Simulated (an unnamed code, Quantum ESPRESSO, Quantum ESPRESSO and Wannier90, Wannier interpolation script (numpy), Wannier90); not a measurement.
**Berry curvature and Hall response of MnSi**

Wanted: a Wannier model of MnSi with spin–orbit coupling, checked against the run, and its Hall response.

Method: PBE, plane waves, spinors with spin–orbit coupling; Wannier interpolation, in Quantum ESPRESSO and Wannier90.

The database entry behind the starting cell differs from later determinations by our own check (0.1 to 0.3 % short, probably kX units), so it need not match the best structure at ambient conditions.

## 1. Starting point

Symmetry: P2_13, No. 198, cubic system. Conventional cell: a = 4.548 Å, b = 4.548 Å, c = 4.548 Å, α = 90.00°, β = 90.00°, γ = 90.00°. Mn has 7 Si at 2.30 to 2.53 Å nearest. Nearest to Si lie 7 Mn at 2.30 to 2.53 Å. Farther neighbours are not listed.

The cell is taken from the Crystallography Open Database. 

## 2. The state with spin–orbit coupling

Anomalous and spin Hall currents need spin–orbit coupling here, so the states are spinors from the start. The run fixes the density and the energy scale for the windows of the Wannier step. With the coupling on, the direction of the moments lowers the symmetry and decides which components may be finite.

Starting order: parallel moments, majority spin along (0.00, 0.00, 1.00).

scf.in reads:

```
&control
  calculation = 'scf', prefix = 'w', outdir = './tmp', pseudo_dir = './pseudo'
/
&system
  ibrav = 0, nat = 8, ntyp = 2
  ecutwfc = 72
  occupations = 'smearing', smearing = 'fd', degauss = 0.003675
  nbnd = 139
  noncolin = .true., lspinorb = .true.
  starting_magnetization(1) = 0.350, angle1(1) = 0.0000, angle2(1) = 0.0000
/
&electrons
  conv_thr = 1e-09, mixing_beta = 0.4, mixing_mode = 'plain', electron_maxstep = 100
/
CELL_PARAMETERS angstrom
 4.54800000 0.00000000 0.00000000
 0.00000000 4.54800000 0.00000000
 0.00000000 0.00000000 4.54800000
ATOMIC_SPECIES
 Mn 1.0 Mn.upf
 Si 1.0 Si.upf
ATOMIC_POSITIONS crystal
 Mn 0.13800000 0.13800000 0.13800000
 Mn 0.36200000 0.86200000 0.63800000
 Mn 0.63800000 0.36200000 0.86200000
 Mn 0.86200000 0.63800000 0.36200000
 Si 0.84600000 0.84600000 0.84600000
 Si 0.65400000 0.15400000 0.34600000
 Si 0.34600000 0.65400000 0.15400000
 Si 0.15400000 0.34600000 0.65400000
K_POINTS automatic
 4 4 4 0 0 0
```

Run with:

```
$ OMP_NUM_THREADS=1 mpirun -n 8 pw.x -nk 8 -in scf.in > scf.out
```

The log of the run:

```text
[excerpt: banner, timings and solver notes left out]
Program PWSCF v.7.5 starts
     bravais-lattice index     =            0
     lattice parameter (alat)  =       8.5945  a.u.
     unit-cell volume          =     634.8308 (a.u.)^3
     number of atoms/cell      =            8
     number of atomic types    =            2
     number of electrons       =        76.00
     number of Kohn-Sham states=          139
     kinetic-energy cutoff     =      72.0000  Ry
     charge density cutoff     =     288.0000  Ry
     scf convergence threshold =      1.0E-09
     mixing beta               =       0.4000
     number of iterations used =            8  plain     mixing
     Exchange-correlation= PBE
                           (   1   4   3   4   0   0   0)
     Noncollinear calculation with spin-orbit
     celldm(1)=   8.594474  celldm(2)=   0.000000  celldm(3)=   0.000000
     celldm(4)=   0.000000  celldm(5)=   0.000000  celldm(6)=   0.000000
     crystal axes: (cart. coord. in units of alat)
               a(1) = (   1.000000   0.000000   0.000000 )
               a(2) = (   0.000000   1.000000   0.000000 )
               a(3) = (   0.000000   0.000000   1.000000 )
     reciprocal axes: (cart. coord. in units 2 pi/alat)
               b(1) = (  1.000000  0.000000  0.000000 )
               b(2) = (  0.000000  1.000000  0.000000 )
               b(3) = (  0.000000  0.000000  1.000000 )
     PseudoPot. # 1 for Mn read from file:
     ./pseudo/Mn.upf
     Pseudo is Norm-conserving + core correction, Zval = 15.0
     Generated using ONCVPSP code by D. R. Hamann
     PseudoPot. # 2 for Si read from file:
     ./pseudo/Si.upf
     Pseudo is Norm-conserving + core correction, Zval =  4.0
     Generated using ONCVPSP code by D. R. Hamann
     atomic species   valence    mass     pseudopotential
     Mn               15.00     1.00000     Mn( 1.00)
     Si                4.00     1.00000     Si( 1.00)
      4 Sym. Ops. (no inversion) found ( 3 have fractional translation)
   Cartesian axes
     site n.     atom                  positions (alat units)
         1        Mn     tau(   1) = (   0.1380000   0.1380000   0.1380000  )
         2        Mn     tau(   2) = (   0.3620000   0.8620000   0.6380000  )
         3        Mn     tau(   3) = (   0.6380000   0.3620000   0.8620000  )
         4        Mn     tau(   4) = (   0.8620000   0.6380000   0.3620000  )
         5        Si     tau(   5) = (   0.8460000   0.8460000   0.8460000  )
         6        Si     tau(   6) = (   0.6540000   0.1540000   0.3460000  )
[... cut ...]
    31.8256  31.8257  31.8845
          k = 0.5000 0.5000-0.2500 (  6536 PWs)   bands (ev):
   -63.8947 -63.8947 -63.8863 -63.8863 -62.7623 -62.7623 -62.7536 -62.7536
   -33.3148 -33.3148 -33.3111 -33.3111 -33.0186 -33.0186 -32.9869 -32.9869
   -32.2627 -32.2627 -32.2588 -32.2588 -31.6193 -31.6193 -31.6181 -31.6181
   -31.2989 -31.2989 -31.2845 -31.2845 -31.0358 -31.0358 -31.0251 -31.0251
     6.0463   6.0463   6.0958   6.0958   7.0458   7.0458   7.0458   7.0458
     9.7514   9.7514   9.8381   9.8381  10.8394  10.8394  11.0053  11.0053
    12.6231  12.6231  12.7670  12.7670  13.1982  13.1982  13.2502  13.2502
    13.3270  13.3270  13.5720  13.5720  13.9706  13.9706  14.3989  14.3989
    14.4436  14.4436  14.6690  14.6690  14.7895  14.7895  15.0371  15.0371
    15.4369  15.4369  15.6585  15.6585  15.7357  15.7357  16.1959  16.1959
    16.2725  16.2725  16.7099  16.7099  17.0394  17.0394  17.5405  17.5405
    19.1571  19.1571  19.5139  19.5139  20.2195  20.2195  20.7358  20.7358
    21.5074  21.5074  21.6193  21.6193  22.2849  22.2849  22.4535  22.4535
    22.5014  22.5014  22.7408  22.7408  23.7589  23.7589  23.9915  23.9915
    25.4892  25.4892  25.6919  25.6919  25.7691  25.7691  25.9465  25.9465
    27.1107  27.1107  27.3054  27.3054  27.6592  27.6592  27.7653  27.7653
    29.6152  29.6152  29.8302  29.8302  30.0656  30.0656  30.0872  30.0872
    31.8330  31.8330  31.8779
     the Fermi energy is    15.8441 ev
!    total energy              =    -905.27145097 Ry
     estimated scf accuracy    <          1.2E-10 Ry
     smearing contrib. (-TS)   =      -0.00276492 Ry
     internal energy E=F+TS    =    -905.26868606 Ry
     The total energy is F=E-TS. E is the sum of the following terms:
     one-electron contribution =    -439.74066255 Ry
     hartree contribution      =     263.90049667 Ry
     xc contribution           =    -159.19718582 Ry
     ewald contribution        =    -570.23133436 Ry
     total magnetization       =     0.00     0.00     4.18 Bohr mag/cell
     absolute magnetization    =     4.98 Bohr mag/cell
     convergence has been achieved in  22 iterations
     XML data file, charge density, pseudopotentials, collected wavefunctions
     Called by init_run:
     Called by electrons:
     Called by c_bands:
     Called by *egterg:
     Called by h_psi:
                                        0.00s GPU  (     435 calls)
     General routines
     Parallel routines
=------------------------------------------------------------------------------=
   JOB DONE.
=------------------------------------------------------------------------------=
=------------------------------------------------------------------------------=
   JOB DONE.
=------------------------------------------------------------------------------=
```

It took 8.7 min on 8 MPI ranks of Arm Neoverse V1, shared host; 70 min of CPU time.

Numbers from this step:

| Property | Result |
| --- | --- |
| Fermi energy | 15.84 eV |
| magnetization | 0, 0, 4.18 μB |
| absolute magnetization | 4.98 μB |

Spin moment in the sphere by atom:

| atom | x (μB) | y (μB) | z (μB) | size |
| --- | --- | --- | --- | --- |
| Mn1 | 0.00 | 0.00 | 1.08 | 1.08 |
| Mn2 | 0.00 | 0.00 | 1.08 | 1.08 |
| Mn3 | 0.00 | 0.00 | 1.08 | 1.08 |
| Mn4 | 0.00 | 0.00 | 1.08 | 1.08 |
| Si5 | 0.00 | 0.00 | -0.05 | 0.05 |
| Si6 | 0.00 | 0.00 | -0.05 | 0.05 |
| Si7 | 0.00 | 0.00 | -0.05 | 0.05 |
| Si8 | 0.00 | 0.00 | -0.05 | 0.05 |

The largest moment ends at 1.1 μB, far under the largest typed one.

## 3. States along a path

A path that lies mostly off the mesh serves as the test of the interpolation.

bands.in reads:

```
&control
  calculation = 'bands', prefix = 'w', outdir = './tmp', pseudo_dir = './pseudo', verbosity = 'low'
/
&system
  ibrav = 0, nat = 8, ntyp = 2
  ecutwfc = 72
  occupations = 'smearing', smearing = 'fd', degauss = 0.003675
  nbnd = 139
  noncolin = .true., lspinorb = .true.
  starting_magnetization(1) = 0.350, angle1(1) = 0.0000, angle2(1) = 0.0000
/
&electrons
  conv_thr = 1e-09, mixing_beta = 0.4, mixing_mode = 'plain', electron_maxstep = 100, diago_full_acc = .true.
/
CELL_PARAMETERS angstrom
 4.54800000 0.00000000 0.00000000
 0.00000000 4.54800000 0.00000000
 0.00000000 0.00000000 4.54800000
ATOMIC_SPECIES
 Mn 1.0 Mn.upf
 Si 1.0 Si.upf
ATOMIC_POSITIONS crystal
 Mn 0.13800000 0.13800000 0.13800000
 Mn 0.36200000 0.86200000 0.63800000
 Mn 0.63800000 0.36200000 0.86200000
 Mn 0.86200000 0.63800000 0.36200000
 Si 0.84600000 0.84600000 0.84600000
 Si 0.65400000 0.15400000 0.34600000
 Si 0.34600000 0.65400000 0.15400000
 Si 0.15400000 0.34600000 0.65400000
K_POINTS crystal_b
6
 0.00000000 0.00000000 0.00000000 10
 0.00000000 0.50000000 0.00000000 10
 0.50000000 0.50000000 0.00000000 10
 0.00000000 0.00000000 0.00000000 10
 0.50000000 0.50000000 0.50000000 10
 0.00000000 0.50000000 0.00000000 10
```

Run with:

```
$ OMP_NUM_THREADS=1 mpirun -n 8 pw.x -nk 8 -in bands.in > bands.out
```

The log of the run:

```text
[excerpt: banner, timings and solver notes left out]
[banner, memory and clock lines left out]
     bravais-lattice index     =            0
     lattice parameter (alat)  =       8.5945  a.u.
     unit-cell volume          =     634.8308 (a.u.)^3
     number of atoms/cell      =            8
     number of atomic types    =            2
     number of electrons       =        76.00
     number of Kohn-Sham states=          139
     kinetic-energy cutoff     =      72.0000  Ry
     charge density cutoff     =     288.0000  Ry
     Exchange-correlation= PBE
[...]
18.1570  18.1570  18.6894  18.6894  20.4361  20.4361  20.5125  20.5125
    20.7287  20.7287  21.0368  21.0368  21.0465  21.0465  21.3457  21.3457
    21.6533  21.6533  21.9131  21.9131  22.5266  22.5266  22.7631  22.7631
    24.7737  24.7737  24.8329  24.8329  26.9773  26.9773  27.0822  27.0822
    27.2239  27.2239  27.3366  27.3366  29.4287  29.4287  29.4702  29.4702
    30.5248  30.5248  30.5952  30.5952  31.3542  31.3542  31.3755  31.3755
    32.1966  32.1966  32.2095
     XML data file, pseudopotentials, collected wavefunctions
                                        0.00s GPU  (     304 calls)
                                        0.00s GPU  (     304 calls)
```

It took 5.3 min on 8 MPI ranks; 43 min of CPU time.

## 4. Non-self-consistent run

This interface needs every point of a uniform mesh, without symmetry, and many empty states for the outer window.

nscf.in reads:

```
&control
  calculation = 'nscf', prefix = 'w', outdir = './tmp', pseudo_dir = './pseudo', verbosity = 'low'
/
&system
  ibrav = 0, nat = 8, ntyp = 2
  ecutwfc = 72
  occupations = 'smearing', smearing = 'fd', degauss = 0.003675
  nbnd = 242
  noncolin = .true., lspinorb = .true.
  starting_magnetization(1) = 0.350, angle1(1) = 0.0000, angle2(1) = 0.0000
  nosym = .true., noinv = .true.
/
&electrons
  conv_thr = 1e-09, mixing_beta = 0.4, mixing_mode = 'plain', electron_maxstep = 100, diago_full_acc = .true.
/
CELL_PARAMETERS angstrom
 4.54800000 0.00000000 0.00000000
 0.00000000 4.54800000 0.00000000
 0.00000000 0.00000000 4.54800000
ATOMIC_SPECIES
 Mn 1.0 Mn.upf
 Si 1.0 Si.upf
ATOMIC_POSITIONS crystal
 Mn 0.13800000 0.13800000 0.13800000
 Mn 0.36200000 0.86200000 0.63800000
 Mn 0.63800000 0.36200000 0.86200000
 Mn 0.86200000 0.63800000 0.36200000
 Si 0.84600000 0.84600000 0.84600000
 Si 0.65400000 0.15400000 0.34600000
 Si 0.34600000 0.65400000 0.15400000
 Si 0.15400000 0.34600000 0.65400000
K_POINTS crystal
27
 0.0000000000 0.0000000000 0.0000000000 0.03703704
 0.0000000000 0.0000000000 0.3333333333 0.03703704
 0.0000000000 0.0000000000 0.6666666667 0.03703704
 ... (the rest of the uniform mesh)
```

Run with:

```
$ OMP_NUM_THREADS=1 mpirun -n 8 pw.x -nk 8 -in nscf.in > nscf.out
```

The log of the run:

```text
[excerpt: banner, timings and solver notes left out]
[banner, memory and clock lines left out]
     bravais-lattice index     =            0
     lattice parameter (alat)  =       8.5945  a.u.
     unit-cell volume          =     634.8308 (a.u.)^3
     number of atoms/cell      =            8
     number of atomic types    =            2
     number of electrons       =        76.00
     number of Kohn-Sham states=          242
     kinetic-energy cutoff     =      72.0000  Ry
     charge density cutoff     =     288.0000  Ry
[...]
49.3221  49.3322  50.2641  50.4028  50.5902  50.7123  50.8770  50.9767
    51.3861  51.5429  51.5458  51.6201  52.4817  52.5117  52.5207  52.5927
    52.9372  53.0038  53.5713  53.6770  53.8314  53.9200  54.1153  54.2132
    54.2516  54.3937  54.7099  54.7827  54.9633  55.0562  55.5254  55.6693
    55.7110  55.8420
     the Fermi energy is    15.8064 ev
     (compare with:    15.8441 eV, computed in scf)
     XML data file, pseudopotentials, collected wavefunctions
                                        0.00s GPU  (     159 calls)
                                        0.00s GPU  (     159 calls)
```

Wall time 6.1 min (8 MPI ranks); 49 min of CPU time.

## 5. The interface to Wannier90

Overlaps between neighbouring points give spreads and the position operator; the spin matrices serve the spin current.

pw2wan.in reads:

```
&inputpp
  outdir = './tmp', prefix = 'w', seedname = 'w'
  write_mmn = .true., write_amn = .true., write_spn = .true., spn_formatted = .true.
/
```

Run with:

```
$ OMP_NUM_THREADS=1 mpirun -n 8 pw2wannier90.x -in pw2wan.in > pw2wannier90.out
```

The log of the run:

```text
[excerpt: banner, timings and solver notes left out]
[banner, memory and clock lines left out]
     Reading nscf_save data
     ./tmp/w.save/
     IMPORTANT: XC functional enforced from input :
     Exchange-correlation= PBE
                           (   1   4   3   4   0   0   0)
     Any further DFT definition will be discarded
     Please, verify this is what you really want
     Reading collected, re-writing distributed wavefunctions
      Spin CASE ( non-collinear )
  Wannier mode is: standalone
  -----------------
  *** Reading nnkp
  -----------------
[...]
0.138000    0.138000    0.138000  1  1  1    1.000000
[... cut ...]
  *** Compute  A projections
  Number of local k points =       27
  AMN calculated
  ---------------
  *** Compute  M
  ---------------
  Number of local k points =       27
  MMN calculated
  ------------------
  *** Compute  Spin
  ------------------
  Number of local k points =       27
  SPIN calculated
  *** Orbital terms are not computed
  *** SHC terms are not computed
  ----------------
  *** Write bands
  ----------------
  *** Plot info is not printed
  *** Parity info is not printed
  ------------
  *** Stop pp
  ------------
     Internal routines:
     Internal routines:
```

The job ended after 50 s (8 MPI ranks).

## 6. Subspace and localisation

Wannier90 first disentangles the subspace, then fixes the gauge.

w.win reads:

```
num_wann = 104
num_bands = 210
exclude_bands = 1-32
dis_win_max = 55.01
dis_froz_max = 17.84
dis_num_iter = 200
dis_conv_tol = 1e-7
dis_mix_ratio = 0.8
num_iter = 200
conv_tol = 1e-6
conv_window = 4
num_print_cycles = 50
guiding_centres = true
spinors = true
spn_formatted = true
write_u_matrices = true
begin projections
f=0.138000,0.138000,0.138000:s;p;d
f=0.362000,0.862000,0.638000:s;p;d
f=0.638000,0.362000,0.862000:s;p;d
f=0.862000,0.638000,0.362000:s;p;d
f=0.846000,0.846000,0.846000:s;p
f=0.654000,0.154000,0.346000:s;p
f=0.346000,0.654000,0.154000:s;p
f=0.154000,0.346000,0.654000:s;p
end projections
begin unit_cell_cart
ang
 4.54800000 0.00000000 0.00000000
 0.00000000 4.54800000 0.00000000
 0.00000000 0.00000000 4.54800000
end unit_cell_cart
begin atoms_frac
Mn 0.13800000 0.13800000 0.13800000
Mn 0.36200000 0.86200000 0.63800000
Mn 0.63800000 0.36200000 0.86200000
Mn 0.86200000 0.63800000 0.36200000
Si 0.84600000 0.84600000 0.84600000
Si 0.65400000 0.15400000 0.34600000
Si 0.34600000 0.65400000 0.15400000
Si 0.15400000 0.34600000 0.65400000
end atoms_frac
mp_grid = 3 3 3
begin kpoints
 0.0000000000 0.0000000000 0.0000000000
 0.0000000000 0.0000000000 0.3333333333
 0.0000000000 0.0000000000 0.6666666667
 ... (the rest of the uniform mesh)
end kpoints
```

Run with:

```
$ OMP_NUM_THREADS=1 mpirun -n 8 wannier90.x w > wannier90.out
```

The log of the run:

```text
[excerpt: banners, tables of k-points and intermediate centres left out]
                                    SYSTEM
                                    ------
                              Lattice Vectors (Ang)
                    a_1     4.548000   0.000000   0.000000
                    a_2     0.000000   4.548000   0.000000
                    a_3     0.000000   0.000000   4.548000
                   Unit Cell Volume:      94.07221  (Ang^3)
                        Reciprocal-Space Vectors (Ang^-1)
                    b_1     1.381527   0.000000   0.000000
                    b_2     0.000000   1.381527   0.000000
                    b_3     0.000000   0.000000   1.381527
 *----------------------------------------------------------------------------*
 |   Site       Fractional Coordinate          Cartesian Coordinate (Ang)     |
 +----------------------------------------------------------------------------+
 | mn   1   0.13800   0.13800   0.13800   |    0.62762   0.62762   0.62762    |
 | mn   2   0.36200   0.86200   0.63800   |    1.64638   3.92038   2.90162    |
 | mn   3   0.63800   0.36200   0.86200   |    2.90162   1.64638   3.92038    |
 | mn   4   0.86200   0.63800   0.36200   |    3.92038   2.90162   1.64638    |
 | si   1   0.84600   0.84600   0.84600   |    3.84761   3.84761   3.84761    |
[... cut ...]
  WF centre and spread   86  (  2.320050,  1.146311,  1.644595 )     0.61801769
  WF centre and spread   87  (  2.891265,  0.054722,  1.123913 )     0.63779189
  WF centre and spread   88  (  2.905412,  0.047031,  1.128317 )     0.61708245
  WF centre and spread   89  (  1.106561,  3.441436,  1.167272 )     0.64601683
  WF centre and spread   90  (  1.098356,  3.447798,  1.166275 )     0.64495987
  WF centre and spread   91  (  1.123933,  2.891153,  0.054757 )     0.63774051
  WF centre and spread   92  (  1.129689,  2.897903,  0.045752 )     0.61900979
  WF centre and spread   93  (  2.219259,  3.424033,  0.617202 )     0.63763058
  WF centre and spread   94  (  2.227950,  3.420311,  0.629405 )     0.61801769
  WF centre and spread   95  (  1.656735,  2.328722,  1.150087 )     0.63779189
  WF centre and spread   96  (  1.642588,  2.321031,  1.145683 )     0.61708245
  WF centre and spread   97  (  1.167439,  1.106564,  3.441272 )     0.64601683
  WF centre and spread   98  (  1.175644,  1.100202,  3.440275 )     0.64495987
  WF centre and spread   99  (  1.150067,  1.656847,  2.328757 )     0.63774052
  WF centre and spread  100  (  1.144311,  1.650097,  2.319752 )     0.61900979
  WF centre and spread  101  (  0.054741,  1.123967,  2.891202 )     0.63763058
  WF centre and spread  102  (  0.046050,  1.127689,  2.903405 )     0.61801769
  WF centre and spread  103  (  0.617265,  2.219278,  3.424087 )     0.63779189
  WF centre and spread  104  (  0.631412,  2.226969,  3.419683 )     0.61708244
  Sum of centres and spreads (236.496000,236.496000,236.496000 )    79.38912703
         Spreads (Ang^2)       Omega I      =    68.172751611
        ================       Omega D      =     0.001542426
                               Omega OD     =    11.214833423
    Final Spread (Ang^2)       Omega Total  =    79.389127460
 Writing checkpoint file w.chk... done
 *---------------------------------------------------------------------------*
 |                               PLOTTING                                    |
 *---------------------------------------------------------------------------*
 *===========================================================================*
 *===========================================================================*
 All done: wannier90 exiting
```

Wannier90's subspace iteration was stopped at its cap, which is common practice; the check of the interpolation is the first test of the model.

Numbers from this step:

```yaml
gauge_invariant_spread: 68.17 Å²
diagonal_spread: 0.001542 Å²
off_diagonal_spread: 11.21 Å²
total_spread: 79.39 Å²
```

[end of part 1 of 4]

[Logs and program files are shortened in this print: banners, set-up blocks, solver, clock and traceback lines can be left out without a mark of their own.]

[Logs are printed without paths, hosts, clocks, repeated set-up lines and the standing remarks that a program may print on its own settings, such as how far it seeks lower states.]

[Hosts, paths, dates, database ids (printed as entryN), source tags and the programs' standing remarks are cut or masked in the printed files.]

[Where a cell is said to come from a database of computed structures, the database is the Materials Project.]

[Lattice constants of own cells that a recipe calls measured were typed without a cited source.]
